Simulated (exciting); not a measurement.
# Ti L₂,₃-edge absorption of TiO2 (Anatase), all-electron BSE, part 2 of 3

Aim: the Ti L₂,₃ absorption edge of TiO2 (Anatase) with the electron–hole interaction treated explicitly, and what each term of the kernel does. The measurement to meet: electron-yield XAS at XFEL on anatase nanoparticles, reported in Direct and real-time observation of hole transport dynamics in anatase TiO2 using X-ray free-electron laser (pmc:9085873, 2022), with peak 1 at 458 eV, peak 2 at 459.6 eV, peak 3 at 460.7 eV, peak 4 at 463.1 eV and peak 5 at 465 eV.

exciting sodium; X-ray absorption, core-level Bethe-Salpeter equation, exchange and statically screened direct term, Tamm-Dancoff, all-electron LAPW+lo LDA, spinor conduction states.

So far. Step 3 (A richer basis for the empty states): Against the first ground state the total energy moves by -14 meV an atom and the gap by 0.00 eV.

### 4. Screening, kernels and BSE for Ti atom 1

The absorber has 4 O at 1.93 Å and 2 O at 1.98 Å (distorted octahedral, site symmetry -4m2).

Input file input.xml:

```
<input>
  <title>TiO2</title>
  <structure speciespath="." autormt="false" epslat="1.0e-5">
    <crystal>
      <basevect>-3.5755507997 3.5755507997 8.9899940910</basevect>
      <basevect>3.5755507997 -3.5755507997 8.9899940910</basevect>
      <basevect>3.5755507997 3.5755507997 -8.9899940910</basevect>
    </crystal>
    <species speciesfile="Ti.xml" rmt="2.055">
      <atom coord="0.7500000000 0.2500000000 0.5000000000"/>
      <atom coord="0.0000000000 0.0000000000 0.0000000000"/>
    </species>
    <species speciesfile="O.xml" rmt="1.490">
      <atom coord="0.7919000000 0.7919000000 0.0000000000"/>
      <atom coord="0.5419000000 0.0419000000 0.5000000000"/>
      <atom coord="0.9581000000 0.4581000000 0.5000000000"/>
      <atom coord="0.2081000000 0.2081000000 0.0000000000"/>
    </species>
  </structure>
  <groundstate do="skip" xctype="LDA_PW" ngridk="4 4 4" rgkmax="7" gmaxvr="15" nempty="8" swidth="0.001" maxscl="100" epsengy="1e-5">
    <spin spinorb="true"/>
  </groundstate>
  <xs xstype="BSE" ngridk="2 2 2" ngridq="2 2 2" vkloff="0.097 0.273 0.493" rgkmax="7" nempty="17" gqmax="4.5" lmaxapwwf="5" lmaxemat="3" broad="0.00919" tevout="true">
    <energywindow intv="15.653 16.819" points="381"/>
    <screening screentype="full" nempty="60"/>
    <BSE xas="true" xasspecies="1" xasatom="1" xasedge="L23" bsetype="singlet" nstlxas="1 26"/>
    <qpointset>
      <qpoint>0 0 0</qpoint>
    </qpointset>
    <plan>
      <doonly task="xsgeneigvec"/>
      <doonly task="writepmatxs"/>
      <doonly task="scrgeneigvec"/>
      <doonly task="scrwritepmat"/>
      <doonly task="screen"/>
      <doonly task="scrcoulint"/>
    </plan>
  </xs>
</input>
```

Input file input.xml for the exchange start (cutoff and plan only):

```
  gqmax="3.9"
  <plan>
    <doonly task="exccoulint"/>
  </plan>
```

Input file input.xml for the last start (plan only):

```
  <plan>
    <doonly task="bse"/>
  </plan>
```

Started as:

```
$ OMP_NUM_THREADS=1 mpirun -n 8 exciting
$ OMP_NUM_THREADS=1 mpirun -n 8 exciting
$ OMP_NUM_THREADS=8 exciting
```

Numbers of over 12 decimals in the logs are rounded to 6 here.

The log of the run:

```text
| EXCITING SODIUM started for task xsgeneigvec ( 301)                          =
One-shot GS runs for BSE calculations
One-shot GS runs for k+qmt/2 grids
Info(xsgeneigvec): Generating eigenvectors for Q-point      1
Info(xsgeneigvec): Generation of eigenvectors finished
| EXCITING SODIUM started for task writepmatxs ( 320)                          =
Info(writepmatxs): Momentum matrix elements finished
| EXCITING SODIUM started for task scrgeneigvec ( 401)                         =
One-shot GS runs for BSE calculations
One-shot GS runs for k+qmt/2 grids
Info(xsgeneigvec): Generating eigenvectors for Q-point      1
Using screening GS parameters.
Info(xsgeneigvec): Generation of eigenvectors finished
| EXCITING SODIUM started for task scrwritepmat ( 420)                         =
Info(writepmatxs): Momentum matrix elements finished
Info(scrwritepmat): Momentum matrix elements for screening finished
| EXCITING SODIUM started for task screen ( 430)                               =
Info(screenlauncher): Calculating screening for unshifted q-grid.
Info(screenlauncher): Number of q points:       4
Info(screenlauncher): lowest (partially)  unoccupied state:     49
Info(screenlauncher): highest (partially) occupied state  :     48
Info(screenlauncher): number of occupied states considered:   48
Info(screenlauncher): number of unoccupied states considered:  122
Warning(genparidxran): number of processors exceeds size of set
  parallelization type : q
  size of set	       :      4
  number of processors :      8
Info(screenlauncher): Starting loop over q-points
Info(screenlauncher): Screening for unshifted q-grid finished
Info(screenlauncher): Screening finished
| EXCITING SODIUM started for task scrcoulint ( 440)                           =
Info(scrcoulintlauncher): Setting up screened Coulomb interaction matrix W.
Info(scrcoulintlauncher): Using momentum transfer vectors from list :   1 to  1
Info(scrcoulintlauncher): Calculating screened Coulomb interaction matrix W
Info(scrcoulintlauncher): Momentum transfer list index: iqmt=  1
Info(scrcoulintlauncher): Momentum transfer: vqmtl=   0.000   0.000   0.000
Info(scrcoulintlauncher): Calculating RR block of W
Info(scrcoulint): Inspecting occupations...
Info(setranges_modxs): Number of non-reduced k-points:        8
Info(setranges_modxs): Number of states considered:       84
Info(setranges_modxs): Number of (partially) occupied states:       10
Info(setranges_modxs): Highest (partially) occupied states:       48
Info(setranges_modxs): Number of (partially) unoccupied states:       36
Info(setranges_modxs): Lowest (partially) unoccupied states:       49
Info(scrcoulint): Selecting transitions...
Info(select_transitions): Inspecting transitions in the  band interval:
  lowest occupied state:   5
  highest occupied state:  10
  lowest unoccupied state:  49
  highest unoccupied state:  74
  Opening gap with a scissor of:      0.000/H      0.000/eV
Info(select_transitions): Number of participating transitions:    1248
Info(scrcoulint): Size of file SCCLI will be about     0.013055 GB
Info(scrcoulint): Using q-grid
Info(scrcoulint): Number of reduced q-points:      4
Info(scrcoulint): Number of non-reduced q-points:      8
Warning(genparidxran): number of processors exceeds size of set
  parallelization type : q
  size of set	       :      4
  number of processors :      8
Info(scrcoulint): Calculating W(G1,G2,qr) fourier coefficients
Info(scrcoulint): Calculating W matrix elements
Info(scrcoulintlauncher): Screened coulomb interaction finished for iqmt=   1
| EXCITING SODIUM started for task exccoulint ( 441)                           =
Info(exccoulintlauncher): Setting up exchange interaction matrix V.
Info(exccoulintlauncher): Using momentum transfer vectors from list :   1 to  1
Info(exccoulintlauncher):Calculating exchange interaction matrix V
Info(exccoulintlauncher): Momentum transfer list index: iqmt=  1
Info(exccoulintlauncher): Momentum transfer: vqmtl=   0.000   0.000   0.000
Info(exccoulintlauncher): Calculating RR block of V
Info(exccoulint): Inspecting occupations...
Info(setranges_modxs): Number of non-reduced k-points:        8
Info(setranges_modxs): Number of states considered:       84
Info(setranges_modxs): Number of (partially) occupied states:       10
Info(setranges_modxs): Highest (partially) occupied states:       48
Info(setranges_modxs): Number of (partially) unoccupied states:       36
Info(setranges_modxs): Lowest (partially) unoccupied states:       49
Info(exccoulint): Selecting transitions...
Info(select_transitions): Inspecting transitions in the  band interval:
  lowest occupied state:   5
  highest occupied state:  10
  lowest unoccupied state:  49
  highest unoccupied state:  74
  Opening gap with a scissor of:      0.000/H      0.000/eV
Info(select_transitions): Number of participating transitions:    1248
Info(exccoulint): Size of file EXCLI will be about     0.013055 GB
Info(exccoulint): Generating plane wave matrix elements for momentum transfer iqmt=   1
  Timing (in seconds)	   :    2403.373
Info(exccoulint): Generating V matrix elements
Info(exccoulint): Zeroing Coulomb potential at G+qmt index:  1
Info(exccoulintlauncher): Exchange interaction finished for iqmt=   1
| EXCITING SODIUM started for task bse ( 445)                                  =
Info(bselauncher): Init time:    0.594012
Info(bselauncher): Setting up and diagonalizing BSE Hamiltonian.
Info(bselauncher): Using momentum transfer vectors from list :   1 to  1
Info(bselauncher): Distributing qmt-points over   1 processes.
Info(bselauncher): BSE type: singlet
Info(bselauncher): Momentum transfer list index: iqmt=  1
Info(bselauncher): Momentum transfer: vqmtl=   0.000   0.000   0.000
Info(bse): Inspecting occupations...
Info(setranges_modxs): Number of non-reduced k-points:        8
Info(setranges_modxs): Number of states considered:       84
Info(setranges_modxs): Number of (partially) occupied states:       10
Info(setranges_modxs): Highest (partially) occupied states:       48
Info(setranges_modxs): Number of (partially) unoccupied states:       36
Info(setranges_modxs): Lowest (partially) unoccupied states:       49
Info(select_transitions): Inspecting transitions in the  band interval:
  lowest occupied state:   5
  highest occupied state:  10
  lowest unoccupied state:  49
  highest unoccupied state:  74
  Opening gap with a scissor of:      0.000/H      0.000/eV
Info(select_transitions): Number of participating transitions:    1248
Info(bse): Selecting transitions...
Info(bse):bsegap (eV):   438.708921
Info(bse): Assembling BSE matrix
  RR/RA blocks of global BSE-Hamiltonian:
  Size of the Hamiltonian:    1248
  Number of k-points:       8
  Distributing matrix to   1 processes
  Local matrix shape   1248 x  1248
Info(bse): max local RAM needed for BSE matrices ~     0.023209 GB
Info(setup_bse_block): Setting up RR part of hamiltonian
Info(setup_bse_block): Singlet spin state
Info(bse): Diagonalizing RR Hamiltonian (TDA)
Info(bse): Invoking Lapack routine ZHEEVR
      1248 eigen solutions found in the interval:
         i1=       1 i2=    1248
Info(bse): Writing excition energies and oscillator strengths to text file.
Info(makespectrum_dist): Making spectrum using formula for coupling with time reversed AR basis.
Info(makespectrum_dist): Using formalism for vanishing momentum transfer.
Info(writederived): Writing quantities derived from the macroscopic dielectric function.
Info(bselauncher): Spectrum finished for iqmt=  1
Info(bselauncher): All done for BSE type singlet
```

Elapsed: 45 min, on 8 MPI ranks of Arm Neoverse V1, shared host.

WARNINGS.OUT says: Warning(modbse): BSE calculation of spin-unpolarized systems is experimental.

Wall time by task: xsgeneigvec 7.9 s, writepmatxs 6.9 s, scrgeneigvec 7.4 s, scrwritepmat 3.7 s, screen 3.4 min, scrcoulint 50 s, exccoulint 40 min, bse 1.7 s.

The Ti L₂,₃ spectrum of Ti atom 1 (energy from the Kohn–Sham onset, core level to the lowest empty state found on the meshes used, 437.93 eV; the ground-state mesh sets it, and the shifted mesh has its lowest transition 0.78 eV above it; Im ε scaled to the maximum of the singlet run; cut below the end of the band set):

```csv
E (eV),isotropic,ε ⊥ c,ε ∥ c
-4.75,0.02,0.01,0.02
-4.50,0.02,0.02,0.02
-4.25,0.02,0.02,0.02
-4.00,0.03,0.03,0.03
-3.75,0.04,0.04,0.04
-3.50,0.06,0.06,0.07
-3.25,0.11,0.10,0.12
-3.00,0.20,0.18,0.23
-2.75,0.37,0.34,0.42
-2.50,0.65,0.63,0.69
-2.25,0.43,0.45,0.37
-2.00,0.20,0.21,0.18
-1.75,0.15,0.15,0.14
-1.50,0.17,0.18,0.15
-1.25,0.28,0.30,0.24
-1.00,0.56,0.62,0.46
-0.75,1.00,0.98,1.02
-0.50,0.61,0.53,0.78
-0.25,0.26,0.23,0.32
0.00,0.15,0.14,0.17
0.25,0.12,0.11,0.13
0.50,0.13,0.12,0.14
0.75,0.13,0.14,0.13
1.00,0.14,0.16,0.12
1.25,0.14,0.16,0.10
1.50,0.12,0.14,0.07
1.75,0.09,0.10,0.06
2.00,0.08,0.08,0.06
2.25,0.08,0.08,0.08
2.50,0.12,0.12,0.13
2.75,0.24,0.22,0.26
3.00,0.52,0.47,0.60
3.25,0.65,0.69,0.58
3.50,0.32,0.34,0.27
3.75,0.18,0.19,0.16
4.00,0.14,0.15,0.13
4.25,0.16,0.17,0.14
4.50,0.28,0.31,0.23
4.75,0.59,0.63,0.52
5.00,0.56,0.50,0.68
5.25,0.23,0.21,0.29
5.50,0.12,0.11,0.14
5.75,0.08,0.07,0.09
6.00,0.07,0.06,0.07
6.25,0.07,0.07,0.08
6.50,0.08,0.08,0.07
6.75,0.09,0.10,0.07
7.00,0.09,0.10,0.06
7.25,0.07,0.08,0.04
7.50,0.04,0.05,0.03
7.75,0.03,0.04,0.02
8.00,0.02,0.02,0.02
8.25,0.02,0.02,0.02
8.50,0.02,0.02,0.02
8.75,0.02,0.02,0.02
9.00,0.02,0.02,0.03
9.25,0.02,0.02,0.03
9.50,0.02,0.02,0.03
```

Maxima (height): -2.5 eV (0.66), -0.7 eV (1.00), 3.2 eV (0.70) and 4.8 eV (0.67).

The Hamiltonian has 1248 rows. The lowest groups of eigenvalues and the brightest ones, on the scale above (the program counts from the shifted mesh's onset, 0.78 eV higher). Core spinors bring spin-forbidden partners, so dark means forbidden by spin or by symmetry, and the shifted mesh splits states that symmetry would keep together:

```csv
energy (eV),states within 10 meV,relative strength
-3.156,1,3.7e-4
-3.121,1,0.0086
-3.060,1,0.026
-3.032,1,0.033
-2.989,2,0.0035
-2.971,2,0.0088
-2.769,3,0.073
-2.409,1,0.59
-0.812,1,0.85
-0.722,1,0.87
-0.654,1,1.00
4.783,1,0.56
4.883,1,0.56
4.932,1,0.66
```

### 5. Independent particles

Edit input.xml of step 4 so:

```diff
@@ -25,3 +25,3 @@
     <screening screentype="full" nempty="60"/>
-    <BSE xas="true" xasspecies="1" xasatom="1" xasedge="L23" bsetype="singlet" nstlxas="1 26"/>
+    <BSE xas="true" xasspecies="1" xasatom="1" xasedge="L23" bsetype="IP" nstlxas="1 26"/>
     <qpointset>
@@ -30,8 +30,3 @@
     <plan>
-      <doonly task="xsgeneigvec"/>
-      <doonly task="writepmatxs"/>
-      <doonly task="scrgeneigvec"/>
-      <doonly task="scrwritepmat"/>
-      <doonly task="screen"/>
-      <doonly task="scrcoulint"/>
+      <doonly task="bse"/>
     </plan>
```

Started as:

```
$ OMP_NUM_THREADS=8 exciting
```

The log of the run:

```text
| EXCITING SODIUM started for task bse ( 445)                                  =
Info(bselauncher): Init time:    0.601315
Info(bselauncher): Setting up and diagonalizing BSE Hamiltonian.
Info(bselauncher): Using momentum transfer vectors from list :   1 to  1
Info(bselauncher): Distributing qmt-points over   1 processes.
Info(bselauncher): BSE type: IP
Info(bselauncher): Momentum transfer list index: iqmt=  1
Info(bselauncher): Momentum transfer: vqmtl=   0.000   0.000   0.000
Info(bse): Inspecting occupations...
Info(setranges_modxs): Number of non-reduced k-points:        8
[...]
highest unoccupied state:  74
  Opening gap with a scissor of:      0.000/H      0.000/eV
Info(select_transitions): Number of participating transitions:    1248
Info(bse): Selecting transitions...
Info(bse):bsegap (eV):   438.708921
Info(bse): IP requested, nothing much to do
Info(bse): Writing excition energies and oscillator strengths to text file.
Info(makespectrum_dist): Making spectrum using formula for coupling with time reversed AR basis.
Info(makespectrum_dist): Using formalism for vanishing momentum transfer.
Info(writederived): Writing quantities derived from the macroscopic dielectric function.
Info(bselauncher): Spectrum finished for iqmt=  1
Info(bselauncher): All done for BSE type IP
```

Elapsed: 1.5 s, on 8 threads.

Maxima (height): 1.6 eV (0.67), 4.3 eV (0.39) and 7.3 eV (0.34). Against the singlet run the r.m.s. difference is 100 %. The highest maximum lies at 1.6 eV (0.67), against -0.7 eV (1.00).

### 6. Exchange alone

Edit input.xml of step 5 so:

```diff
@@ -25,3 +25,3 @@
     <screening screentype="full" nempty="60"/>
-    <BSE xas="true" xasspecies="1" xasatom="1" xasedge="L23" bsetype="IP" nstlxas="1 26"/>
+    <BSE xas="true" xasspecies="1" xasatom="1" xasedge="L23" bsetype="RPA" nstlxas="1 26"/>
     <qpointset>
```

Started as:

```
$ OMP_NUM_THREADS=8 exciting
```

The log of the run:

```text
| EXCITING SODIUM started for task bse ( 445)                                  =
Info(bselauncher): Init time:    0.599752
Info(bselauncher): Setting up and diagonalizing BSE Hamiltonian.
Info(bselauncher): Using momentum transfer vectors from list :   1 to  1
Info(bselauncher): Distributing qmt-points over   1 processes.
Info(bselauncher): BSE type: RPA
Info(bselauncher): Momentum transfer list index: iqmt=  1
Info(bselauncher): Momentum transfer: vqmtl=   0.000   0.000   0.000
Info(bse): Inspecting occupations...
Info(setranges_modxs): Number of non-reduced k-points:        8
[...]
Info(setup_bse_block): Setting up RR part of hamiltonian
Info(setup_bse_block): Using RPA approximation
Info(bse): Diagonalizing RR Hamiltonian (TDA)
Info(bse): Invoking Lapack routine ZHEEVR
      1248 eigen solutions found in the interval:
         i1=       1 i2=    1248
Info(bse): Writing excition energies and oscillator strengths to text file.
Info(makespectrum_dist): Making spectrum using formula for coupling with time reversed AR basis.
Info(makespectrum_dist): Using formalism for vanishing momentum transfer.
Info(writederived): Writing quantities derived from the macroscopic dielectric function.
Info(bselauncher): Spectrum finished for iqmt=  1
Info(bselauncher): All done for BSE type RPA
```

Elapsed: 3 s, on 8 threads.

Maxima (height): 1.8 eV (0.36), 2.5 eV (0.36), 5.4 eV (0.41) and 7.5 eV (0.45). The spectrum differs from the independent-particle run by 52 % r.m.s. The highest maximum lies at 7.5 eV (0.45), against 1.6 eV (0.67).

### 7. Direct term alone

Edit input.xml of step 6 so:

```diff
@@ -25,3 +25,3 @@
     <screening screentype="full" nempty="60"/>
-    <BSE xas="true" xasspecies="1" xasatom="1" xasedge="L23" bsetype="RPA" nstlxas="1 26"/>
+    <BSE xas="true" xasspecies="1" xasatom="1" xasedge="L23" bsetype="triplet" nstlxas="1 26"/>
     <qpointset>
```

Started as:

```
$ OMP_NUM_THREADS=8 exciting
```

The log of the run:

```text
| EXCITING SODIUM started for task bse ( 445)                                  =
Info(bselauncher): Init time:    0.598968
Info(bselauncher): Setting up and diagonalizing BSE Hamiltonian.
Info(bselauncher): Using momentum transfer vectors from list :   1 to  1
Info(bselauncher): Distributing qmt-points over   1 processes.
Info(bselauncher): BSE type: triplet
Info(bselauncher): Momentum transfer list index: iqmt=  1
Info(bselauncher): Momentum transfer: vqmtl=   0.000   0.000   0.000
Info(bse): Inspecting occupations...
[...]
Info(setup_bse_block): Setting up RR part of hamiltonian
Info(setup_bse_block): Triplet spin state
Info(bse): Diagonalizing RR Hamiltonian (TDA)
Info(bse): Invoking Lapack routine ZHEEVR
      1248 eigen solutions found in the interval:
         i1=       1 i2=    1248
Info(bse): Writing excition energies and oscillator strengths to text file.
Info(makespectrum_dist): Making spectrum using formula for coupling with time reversed AR basis.
Info(makespectrum_dist): Using formalism for vanishing momentum transfer.
Info(writederived): Writing quantities derived from the macroscopic dielectric function.
Info(bselauncher): Spectrum finished for iqmt=  1
Info(bselauncher): All done for BSE type triplet
```

Elapsed: 3 s, on 8 threads.

Maxima (height): -3.0 eV (1.23), -1.2 eV (0.79), 2.8 eV (0.57) and 4.6 eV (0.36). The spectrum differs from the singlet run by 91 % r.m.s. Moving the earlier curve by -0.4 eV leaves 54 %. The highest maximum lies at -3.0 eV (1.23), against -0.7 eV (1.00).

(Continued in part 3 of 3.)

[Banner, clock and machine lines of the logs are left out without a mark of their own.]

[Logs are printed without paths, hosts, clocks, repeated set-up lines and the standing remarks that a program may print on its own settings, such as how far it seeks lower states.]

[Hosts, paths, dates, database ids (printed as entryN), source tags and the programs' standing remarks are cut or masked in the printed files.]
